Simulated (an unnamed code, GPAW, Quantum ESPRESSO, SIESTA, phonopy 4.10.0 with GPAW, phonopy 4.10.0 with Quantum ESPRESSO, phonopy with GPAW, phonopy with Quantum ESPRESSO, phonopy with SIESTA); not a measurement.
# GaN (Fm-3m): bases and programs for finite displacements

Aim: the phonons of GaN (Fm-3m) from the forces of several programs and bases.

Program: Quantum ESPRESSO 7.5. Level of theory: DFT LDA, scalar-relativistic, plane waves, JTH PAW pseudopotentials (first level). Results are calculated unless marked as measured.

Report form: the programs' logs are mostly left out.

### Step 1. The structure

It takes space group Fm-3m (No. 225, cubic). Conventional cell: a = 4.270 Å, b = 4.270 Å, c = 4.270 Å, α = 90.00°, β = 90.00°, γ = 90.00°. Ga has 6 N at 2.14 Å nearest. N has 6 Ga at 2.14 Å nearest. Farther neighbours and most contacts between anions are not listed.

### Step 2. A probe with smearing

A cheap run with smearing and empty bands tells whether the crystal has a gap, which sets the smearing width and the k meshes later on.

This step: DFT LDA, scalar-relativistic, plane waves, PAW; PAW set soft_1 (unnamed code).

input.yaml reads:

```yaml
crystal:
  lattice:
    - [-2.135235, 0.0, 2.135235]
    - [0.0, 2.135235, 2.135235]
    - [-2.135235, 2.135235, 0.0]
  atoms:
    - { symbol: Ga, position: [0.0, 0.0, 0.0] }
    - { symbol: "N", position: [0.5, 0.5, 0.5] }
kpoints:
  mp_grid: { grid: [8, 8, 8] }
hamiltonian:
  xc: lda
  pseudopotentials: { kind: paw, paw: { folder: soft_1 }, xc_functional: pbe }
scf:
  occupations: { method: gaussian, width: 0.1 }
output:
  forces: true
  stress: true
  eigenvalues: true
```

Launch:

```
dft run input.yaml --threads 4 --pin off --max-ram 9216MiB --backend cpu --events-out ev --progress --plain --runs-dir out
```

Wall time 1.9 s (4 threads of AMD EPYC 7R43, shared host); peak memory 0.31 GiB.

Worked out from the results:

| Item | Value |
| --- | --- |
| pressure | -13.64 GPa |
| volume per atom | 9.735 Å³ |
| gap on the k-mesh | 0.2243 eV |

A gap of 0.22 eV on this mesh is too small to trust, so smearing is kept; the start stands at -14 GPa.

### Step 3. The level's own cell, Quantum ESPRESSO LDA

A level has its own equilibrium cell, which is sought here; levels that aren't relaxed below take the first one's cell. Plane waves with JTH PAW potentials: the basis doesn't move with the atoms and converges with the cutoff.

This step: DFT LDA, scalar-relativistic, plane waves, JTH PAW pseudopotentials (Quantum ESPRESSO 7.5).

relax.py reads:

```python
import os
import numpy as np
from ase.io import read, write
from ase.calculators.espresso import Espresso, EspressoProfile
from ase.constraints import FixSymmetry
from ase.optimize import BFGS
from ase.filters import FrechetCellFilter

def calculator(label):
    return Espresso(profile=EspressoProfile(command='mpirun -n 4 pw.x -nk 4', pseudo_dir=os.path.abspath('pseudo')), directory=label,
                    pseudopotentials={'Ga': 'Ga.upf', 'N': 'N.upf'}, kpts=(12, 12, 12),
                    input_data=dict(ecutwfc=68.0, ecutrho=340.0, occupations='smearing', smearing='fd', degauss=0.00735, conv_thr=1e-10,
                                    mixing_beta=0.7, electron_maxstep=200, tprnfor=True, tstress=True))

atoms = read('POSCAR')
atoms.set_constraint(FixSymmetry(atoms, symprec=1e-3))
atoms.calc = calculator('relax')
opt = BFGS(FrechetCellFilter(atoms), trajectory='relax.traj')
if not opt.run(fmax=0.002, steps=80):
    raise RuntimeError('relaxation not converged')
print('cell', atoms.cell.cellpar().round(4), 'volume per atom', round(atoms.get_volume() / len(atoms), 4))
```

POSCAR reads:

```
Ga N 
 1.0000000000000000
    -2.1352350000000002    0.0000000000000000    2.1352350000000002
     0.0000000000000000    2.1352350000000002    2.1352350000000002
    -2.1352350000000002    2.1352350000000002    0.0000000000000000
 Ga  N  
   1   1
Direct
 -0.0000000000000000  0.0000000000000000 -0.0000000000000000
  0.5000000000000000  0.5000000000000000  0.5000000000000000
```

Launch:

```
python relax.py
```

Relaxation path:

```tsv
step	energy less that of the first step (eV)	volume (Å³)
1	0.0000	19.47
2	-0.0241	19.13
3	-0.0497	18.22
4	-0.0501	18.29
5	-0.0501	18.29
```

```tsv
conventional cell, symmetrised	before	after	change
a (Å)	4.270	4.182	-2.1 %
b (Å)	4.270	4.182	-2.1 %
c (Å)	4.270	4.182	-2.1 %
volume (Å³/atom)	9.74	9.15	-6.1 %
```

The relaxed structure:

```xyz
2
Lattice="-2.0912 0.0000 2.0912 0.0000 2.0912 2.0912 -2.0912 2.0912 0.0000" Properties=species:S:1:pos:R:3 pbc="T T T"
Ga    0.0000    0.0000    0.0000
N    -2.0912    2.0912    2.0912
```

Worked out from the results:

```
volume per atom : 9.145 Å³
```

The cutoff is raised for this step, since the stress converges more slowly than the forces and a low one would shrink the cell.

### Step 4. Forces on displaced supercells, Quantum ESPRESSO LDA (own cell)

Moving one atom of a 2×2×2 supercell by 0.02 Å and reading all forces gives a row of force constants; symmetry keeps the number of cells small.

forces.py reads:

```python
import os
import numpy as np
from ase.io import read, write
from ase.calculators.espresso import Espresso, EspressoProfile
from glob import glob

def calculator(label):
    return Espresso(profile=EspressoProfile(command='mpirun -n 4 pw.x -nk 4', pseudo_dir=os.path.abspath('pseudo')), directory=label,
                    pseudopotentials={'Ga': 'Ga.upf', 'N': 'N.upf'}, kpts=(5, 5, 5),
                    input_data=dict(ecutwfc=50.0, ecutrho=250.0, occupations='smearing', smearing='fd', degauss=0.00735, conv_thr=1e-10,
                                    mixing_beta=0.7, electron_maxstep=200, tprnfor=True, tstress=False))

forces = []
for name in sorted(glob('POSCAR-*')):
    atoms = read(name, format='vasp')
    atoms.calc = calculator(name.replace('POSCAR', 'disp'))
    forces.append(atoms.get_forces())
    print(name, 'energy', round(atoms.get_potential_energy(), 6), 'eV  largest force', round(float(abs(forces[-1]).max()), 5), 'eV/A', flush=True)
np.save('forces.npy', np.array(forces))
```

POSCAR reads:

```
Ga N 
 1.0000000000000000
    -2.0912287999999992    0.0000000000000000    2.0912287999999997
     0.0000000000000000    2.0912287999999997    2.0912287999999997
    -2.0912287999999992    2.0912287999999997    0.0000000000000000
 Ga  N  
   1   1
Direct
  0.0000000000000000  0.0000000000000000 -0.0000000000000000
  0.5000000000000000  0.5000000000000000  0.5000000000000000
```

displace.py reads:

```python
import phonopy
from phonopy.interface.calculator import read_crystal_structure, write_supercells_with_displacements

cell, info = read_crystal_structure('POSCAR', interface_mode='vasp')
ph = phonopy.Phonopy(cell, supercell_matrix=[2, 2, 2], primitive_matrix='P')
ph.generate_displacements(distance=0.02)
write_supercells_with_displacements('vasp', ph.supercell, ph.supercells_with_displacements)
ph.save('phonopy_disp.yaml')
print(len(ph.supercells_with_displacements), 'displaced supercells of', len(ph.supercell), 'atoms')
```

Launch:

```
python displace.py
python forces.py
```

The largest force components lie between 0.13 and 0.18 eV/Å. The forces are taken at 50 Ry, well under the cutoff of the relaxation, so they carry a larger basis error.

### Step 5. From forces to phonons, Quantum ESPRESSO LDA (own cell)

Forces over shifts give the constants, symmetry fills in the rest, and the drift of the forces is removed so that the acoustic modes vanish at Γ. Only wavevectors that fit the supercell are exact.

phonons.py reads:

```python
import numpy as np
import phonopy

ph = phonopy.load('phonopy_disp.yaml', produce_fc=False, is_nac=False)
f = np.load('forces.npy')
ph.forces = f - f.mean(axis=1, keepdims=True)
ph.produce_force_constants()
ph.symmetrize_force_constants()
ph.run_mesh([2, 2, 2], is_gamma_center=True)
for q, w, x in zip(ph.mesh.qpoints, ph.mesh.weights, ph.mesh.frequencies):
    print('q', np.round(q, 4), 'weight', w, 'THz', np.round(x, 3))
ph.run_mesh([15, 15, 15], is_gamma_center=True)
ph.run_thermal_properties(temperatures=[100, 300], cutoff_frequency=0.05)
for t, F, S, C in zip(*ph.thermal_properties.thermal_properties):
    print(f'T {t:.0f} K  F {F:.3f} kJ/mol  S {S:.3f} J/K/mol  Cv {C:.3f} J/K/mol')
```

Launch:

```
python phonons.py
```

Worked out from the results:

```
share of modes beyond 3i cm⁻¹ on the dense interpolated mesh       : 4.00e-4
lowest frequency on the path                                       : -12.43 cm⁻¹
highest optical zone-centre mode (no LO-TO term)                   : 258.8 cm⁻¹
lowest optical zone-centre mode                                    : 258.8 cm⁻¹
lowest mode on the q mesh (acoustic ones at the zone centre apart) : 155.9 cm⁻¹
```

No LO-TO term; unit eigenvectors of the mass-weighted matrix. The modes at Γ (shares of kinetic energy by element, %):

```tsv
mode	frequency (cm⁻¹)	symmetry	Ga %	N %
1	0.0	T1u	83	17
2	0.0	T1u	83	17
3	0.0	T1u	83	17
4	258.8	T1u	17	83
5	258.8	T1u	17	83
6	258.8	T1u	17	83
```

Displacements in mode 5 (258.8 cm⁻¹), the largest set to 1:
```
Ga1  0.00 -0.20  0.00
N2   0.00  1.00  0.00
```

Frequencies (cm⁻¹) at each irreducible wavevector; negative means imaginary. Frequencies by wavevector:

```tsv
q (fractions)	star	mode 1	mode 2	mode 3	mode 4	mode 5	mode 6
0 0 0	1	0	0	0	258.8	258.8	258.8
-0.5 0 0	4	155.9	155.9	194	194	379.6	646.2
-0.5 -0.5 0	3	166.8	166.8	258	431.3	431.3	588.7
```

Phonopy, no LO-TO term. Phonon branches along the path, in cm⁻¹:

```tsv
point	branch 1	branch 2	branch 3	branch 4	branch 5	branch 6
Γ	0	0	0	259	259	259
halfway	156	156	219	341	341	439
X	167	167	258	431	431	589
halfway	163	196	258	413	455	576
U	152	252	257	360	506	539
jump to K	152	252	257	360	506	539
halfway	74	190	198	281	357	500
Γ	0	0	0	259	259	259
halfway	93	93	236	236	275	489
L	156	156	194	194	380	646
halfway	155	201	291	328	385	599
W	202	240	240	417	506	506
halfway	185	197	257	424	452	564
X	167	167	258	431	431	589
```

The phonon density of states has structure finer than the step of the table below, so its rows give means over 20 cm⁻¹, whole bins alone (the curve runs from -20.6 to 674 cm⁻¹). Peaks (cm⁻¹: height): Ga 154.1: 0.0263, 259.0: 0.0131; N 210.9: 0.00703, 237.1: 0.00853, 280.8: 0.00938, 315.8: 0.00868, 376.9: 0.00876, 473.1: 0.00597, 560.4: 0.0143.

Phonopy on the run's constants, 21x21x21 mesh, Gaussian sigma 5.0 cm-1. Phonon density of states against wavenumber; means over each step; values in 1/cm⁻¹/cell:

```tsv
wavenumber (cm⁻¹)	Ga	N
0	9.8e-5	2.1e-5
20	2.6e-4	6.2e-5
40	9.4e-4	2.1e-4
60	0.00137	3.2e-4
80	0.00243	4.9e-4
100	0.00363	5.8e-4
120	0.00678	6.6e-4
140	0.0153	7.2e-4
160	0.0245	7.5e-4
180	0.0160	5.2e-4
200	0.0119	0.00379
220	0.0109	0.00555
240	0.00839	0.00711
260	0.0113	0.00635
280	0.00988	0.00818
300	0.00928	0.00635
320	0.00758	0.00819
340	0.00417	0.00715
360	0.00354	0.00771
380	0.00102	0.00810
400	1.8e-4	0.00792
420	1.4e-4	0.00746
440	9.2e-5	0.00613
460	5.8e-5	0.00539
480	4.1e-5	0.00509
500	2.3e-5	0.00377
520	1.1e-5	0.00379
540	1.9e-5	0.00833
560	1.8e-5	0.0132
580	1.0e-5	0.00769
600	1.6e-6	0.00432
620	0	0.00291
640	0	0.00118
660	0	3.5e-5
```

The thermal lines of the log leave the imaginary modes out and are not taken as results.

The lowest mode on the 2×2×2 mesh, acoustic ones at Γ apart, lies at 156 cm⁻¹. Between the solved points the interpolation dips to 12i cm⁻¹, which a larger supercell would have to confirm.

### Step 6. The level's own cell, GPAW LDA

A level has its own equilibrium cell, which is sought here; levels that aren't relaxed below take the first one's cell. Plane waves don't move with the atoms and converge with the cutoff; the PAW setups add fixed atomic parts.

This step: DFT LDA, scalar-relativistic, plane waves, GPAW PAW setups (GPAW 26.7.0).

relax.py reads:

```python
import os
import numpy as np
from ase.io import read, write
from gpaw import GPAW, PW, FermiDirac
from ase.constraints import FixSymmetry
from ase.optimize import BFGS
from ase.filters import FrechetCellFilter

def calculator(label):
    return GPAW(mode=PW(850), xc='LDA', kpts={'size': (12, 12, 12), 'gamma': True}, occupations=FermiDirac(0.1),
                convergence={'forces': 1e-4, 'density': 1e-7}, maxiter=200, txt=label + '.txt')

atoms = read('POSCAR')
atoms.set_constraint(FixSymmetry(atoms, symprec=1e-3))
atoms.calc = calculator('relax')
opt = BFGS(FrechetCellFilter(atoms), trajectory='relax.traj')
if not opt.run(fmax=0.002, steps=80):
    raise RuntimeError('relaxation not converged')
print('cell', atoms.cell.cellpar().round(4), 'volume per atom', round(atoms.get_volume() / len(atoms), 4))
```

POSCAR is that of step 4.

Launch:

```
mpirun -n 4 gpaw python relax.py
```

Relaxation path:

```tsv
step	energy less that of the first step (eV)	volume (Å³)
1	0.0000	18.29
2	-0.0033	18.41
3	-0.0060	18.62
4	-0.0060	18.63
```

```tsv
conventional cell, symmetrised	before	after	change
a (Å)	4.182	4.208	+0.6 %
b (Å)	4.182	4.208	+0.6 %
c (Å)	4.182	4.208	+0.6 %
volume (Å³/atom)	9.15	9.31	+1.8 %
```

The relaxed structure:

```
Ga N
1.0
    -2.10393    0.00000    2.10393
     0.00000    2.10393    2.10393
    -2.10393    2.10393    0.00000
Ga N
1 1
Direct
  0.00000 0.00000 0.00000
  0.50000 0.50000 0.50000
```

Worked out from the results:

* volume per atom: 9.313 Å³

Its volume is 1.8 % above that of the first level. The cutoff is raised for this step, since the stress converges more slowly than the forces and a low one would shrink the cell.

### Step 7. Forces on displaced supercells, GPAW LDA (own cell)

forces.py reads:

```python
import os
import numpy as np
from ase.io import read, write
from gpaw import GPAW, PW, FermiDirac
from glob import glob
from ase.parallel import parprint, world

def calculator(label):
    return GPAW(mode=PW(650), xc='LDA', kpts={'size': (5, 5, 5), 'gamma': True}, occupations=FermiDirac(0.1),
                convergence={'forces': 1e-4, 'density': 1e-7}, maxiter=200, txt=label + '.txt')

forces = []
for name in sorted(glob('POSCAR-*')):
    atoms = read(name, format='vasp')
    atoms.calc = calculator(name.replace('POSCAR', 'disp'))
    forces.append(atoms.get_forces())
    parprint(name, 'energy', round(atoms.get_potential_energy(), 6), 'eV  largest force', round(float(abs(forces[-1]).max()), 5), 'eV/A', flush=True)
if world.rank == 0:
    np.save('forces.npy', np.array(forces))
```

POSCAR reads:

```
Ga N 
 1.0000000000000000
    -2.1039300999999990    0.0000000000000000    2.1039300999999995
     0.0000000000000000    2.1039300999999990    2.1039301000000004
    -2.1039300999999990    2.1039300999999986    0.0000000000000000
 Ga  N  
   1   1
Direct
  0.0000000000000000  0.0000000000000000  0.0000000000000000
  0.5000000000000001  0.4999999999999999  0.4999999999999999
```

displace.py is that of step 4.

Launch:

```
python displace.py
mpirun -n 4 gpaw python forces.py
```

Numbers from this step:

```yaml
net_force_left_over_by_displaced_cell: 0, 1.00e-5 eV/Å
```

The largest force components lie between 0.15 and 0.20 eV/Å. The forces are taken at 650 eV, well under the cutoff of the relaxation, so they carry a larger basis error.

### Step 8. From forces to phonons, GPAW LDA (own cell)

phonons.py is that of step 5.

Launch:

```
python phonons.py
```

Numbers from this step:

| Quantity | Value |
| --- | --- |
| share of modes beyond 3i cm⁻¹ on the dense interpolated mesh | 0 |
| lowest frequency on the path | 0 cm⁻¹ |
| highest optical zone-centre mode (no LO-TO term) | 315.6 cm⁻¹ |
| lowest optical zone-centre mode | 315.6 cm⁻¹ |
| lowest mode on the q mesh (acoustic ones at the zone centre apart) | 171.1 cm⁻¹ |

No LO-TO term; unit eigenvectors of the mass-weighted matrix. The modes at Γ (shares of kinetic energy by element, %):

```tsv
mode	frequency (cm⁻¹)	symmetry	Ga %	N %
1	0.0	T1u	83	17
2	0.0	T1u	83	17
3	0.0	T1u	83	17
4	315.6	T1u	17	83
5	315.6	T1u	17	83
6	315.6	T1u	17	83
```

Frequencies (cm⁻¹) at each irreducible wavevector; negative means imaginary. Frequencies by wavevector:

```tsv
q (fractions)	star	mode 1	mode 2	mode 3	mode 4	mode 5	mode 6
0 0 0	1	0	0	0	315.6	315.6	315.6
-0.5 0 0	4	174.7	174.7	258.9	258.9	393.9	665
-0.5 -0.5 0	3	171.1	171.1	266	460.8	460.8	602.5
```

Phonopy, no LO-TO term. Phonon branches along the path, in cm⁻¹:

```tsv
point	branch 1	branch 2	branch 3	branch 4	branch 5	branch 6
Γ	0	0	0	316	316	316
halfway	159	159	234	385	385	464
X	171	171	266	461	461	602
halfway	168	203	266	444	482	591
U	161	263	265	396	529	558
jump to K	161	263	265	396	529	558
halfway	105	194	259	294	400	526
Γ	0	0	0	316	316	316
halfway	108	108	286	295	295	516
L	175	175	259	259	394	665
halfway	171	212	336	338	421	618
W	216	247	247	445	529	529
halfway	194	202	265	453	480	580
X	171	171	266	461	461	602
```

The phonon density of states has structure finer than the step of the table below, so its rows give means over 20 cm⁻¹, whole bins alone (the curve runs from -10 to 693 cm⁻¹). Peaks (cm⁻¹: height): Ga 171.4: 0.0335, 268.7: 0.013; N 330.6: 0.00949, 441.2: 0.00966, 578.4: 0.0154.

Phonopy on the run's constants, 21x21x21 mesh, Gaussian sigma 5.0 cm-1. Table of phonon density of states by wavenumber; means over each step; values in 1/cm⁻¹/cell:

```tsv
wavenumber (cm⁻¹)	Ga	N
0	1.8e-5	5.8e-7
20	1.4e-4	2.8e-5
40	4.4e-4	8.7e-5
60	0.00102	2.0e-4
80	0.00161	3.0e-4
100	0.00269	4.4e-4
120	0.00436	5.5e-4
140	0.00835	6.5e-4
160	0.0235	0.00101
180	0.0227	8.7e-4
200	0.0129	4.5e-4
220	0.0109	3.3e-4
240	0.00865	2.6e-4
260	0.00911	0.00443
280	0.0106	0.00770
300	0.00906	0.00798
320	0.00813	0.00799
340	0.00662	0.00817
360	0.00301	0.00831
380	0.00354	0.00845
400	9.9e-4	0.00879
420	4.8e-4	0.00878
440	3.8e-4	0.00896
460	2.6e-4	0.00708
480	1.8e-4	0.00649
500	1.1e-4	0.00556
520	6.1e-5	0.00423
540	3.3e-5	0.00399
560	5.2e-5	0.00871
580	6.3e-5	0.0136
600	2.9e-5	0.00725
620	1.1e-5	0.00433
640	1.8e-6	0.00290
660	0	0.00110
680	0	2.4e-5
```

The highest mode goes from 646 cm⁻¹ in the first level to 665 cm⁻¹, in a cell 1.8 % larger.

### Step 9. Side by side: Quantum ESPRESSO LDA JTH PAW 50 (own cell) and GPAW LDA 650 (own cell)

Modes are matched by rank at each shared wavevector, so modes of unlike symmetry can be paired where their order differs.

Numbers from this step:

```yaml
root_mean_square_difference: 37.76 cm⁻¹
largest_difference: 64.95 cm⁻¹
root_mean_square_difference_on_the_path: 28.3 cm⁻¹
largest_difference_on_the_path: 65 cm⁻¹
```

The 12 of 15 modes that differ most. Frequencies side by side:

```tsv
q (reciprocal lattice)	mode	Quantum ESPRESSO LDA JTH PAW 50 (own cell) (cm⁻¹)	GPAW LDA 650 (own cell) (cm⁻¹)
0 0 0	4	258.8	315.6
0 0 0	5	258.8	315.6
0 0 0	6	258.8	315.6
-0.5 0 0	1	155.9	174.7
-0.5 0 0	2	155.9	174.7
-0.5 0 0	3	194	258.9
-0.5 0 0	4	194	258.9
-0.5 0 0	5	379.6	393.9
-0.5 0 0	6	646.2	665
-0.5 -0.5 0	4	431.3	460.8
-0.5 -0.5 0	5	431.3	460.8
-0.5 -0.5 0	6	588.7	602.5
```

Lines: Quantum ESPRESSO LDA JTH PAW 50 (own cell). Phonon branches along the path, in cm⁻¹:

(Unchanged from step 5.)

The same for GPAW LDA 650 (own cell):

```tsv
point	branch 1	branch 2	branch 3	branch 4	branch 5	branch 6
Γ	0	0	0	316	316	316
X	171	171	266	461	461	602
U	161	263	265	396	529	558
K	161	263	265	396	529	558
Γ	0	0	0	316	316	316
L	175	175	259	259	394	665
W	216	247	247	445	529	529
X	171	171	266	461	461	602
```

Differences on the mesh leave out the acoustic modes at Γ and count each listed wavevector once.

The largest difference on the solved modes is 65.0 cm⁻¹, 10 % of the first level's highest frequency, between 194 and 259 cm⁻¹ as paired by rank.

### Step 10. Forces on displaced supercells, SIESTA LDA DZP

Strictly confined atomic orbitals (DZP) keep the basis small; forces then carry an error of the basis and a ripple from the real-space grid.

This step: DFT LDA, numerical atomic orbitals (DZP), PseudoDojo norm-conserving pseudopotentials converted to PSML (SIESTA 5.4.2).

forces.py reads:

```python
import os
import numpy as np
from ase.io import read, write
from ase.units import Rydberg
from ase.calculators.siesta import Siesta
from ase.calculators.siesta.parameters import Species
from glob import glob

def calculator(label):
    return Siesta(label='siesta', directory=label, command='mpirun -n 4 siesta < PREFIX.fdf > PREFIX.out', xc='PW92', basis_set='DZP',
                  energy_shift=0.005 * Rydberg, mesh_cutoff=800 * Rydberg, spin='non-polarized', pseudo_path=os.path.abspath('pseudo'), symlink_pseudos=True,
                  species=[Species(symbol=e, basis_set='DZP', pseudopotential=e + '.psml') for e in ['Ga', 'N']],
                  fdf_arguments={'kgrid.MonkhorstPack': ['5 0 0 0.0', '0 5 0 0.0', '0 0 5 0.0'], 'SCF.DM.Tolerance': 1e-6, 'MaxSCFIterations': 200, 'SCF.MustConverge': True,
                                 'ElectronicTemperature': '0.1 eV', 'SCF.Mixer.Weight': 0.2, 'SCF.Mixer.History': 8, 'Diag.ParallelOverK': True,
                                 'Grid.CellSampling': ['0.5 0.5 0.0', '0.5 0.0 0.5', '0.0 0.5 0.5']})

forces = []
for name in sorted(glob('POSCAR-*')):
    atoms = read(name, format='vasp')
    atoms.calc = calculator(name.replace('POSCAR', 'disp'))
    forces.append(atoms.get_forces())
    print(name, 'energy', round(atoms.get_potential_energy(), 6), 'eV  largest force', round(float(abs(forces[-1]).max()), 5), 'eV/A', flush=True)
np.save('forces.npy', np.array(forces))
```

POSCAR reads:

```
Ga N 
 1.0000000000000000
    -2.0912287999999992    0.0000000000000000    2.0912287999999997
     0.0000000000000000    2.0912287999999997    2.0912287999999997
    -2.0912287999999992    2.0912287999999997    0.0000000000000000
 Ga  N  
   1   1
Direct
  0.0000000000000000  0.0000000000000000 -0.0000000000000000
  0.5000000000000000  0.5000000000000000  0.5000000000000000
```

displace.py is that of step 7.

Launch:

```
python displace.py
python forces.py
```

Worked out from the results:

| Item | Value |
| --- | --- |
| net force left over, by displaced cell | 2.30e-4, 8.00e-5 eV/Å |

The largest force components lie between 0.14 and 0.21 eV/Å.

[end of part 1 of 2]

[Host names and launcher messages were left out of these logs when they were recorded.]

[Logs are printed without paths, hosts, clocks, repeated set-up lines and the standing remarks that a program may print on its own settings, such as how far it seeks lower states.]

[Hosts, paths, dates, database ids (printed as entryN), source tags and the programs' standing remarks are cut or masked in the printed files.]
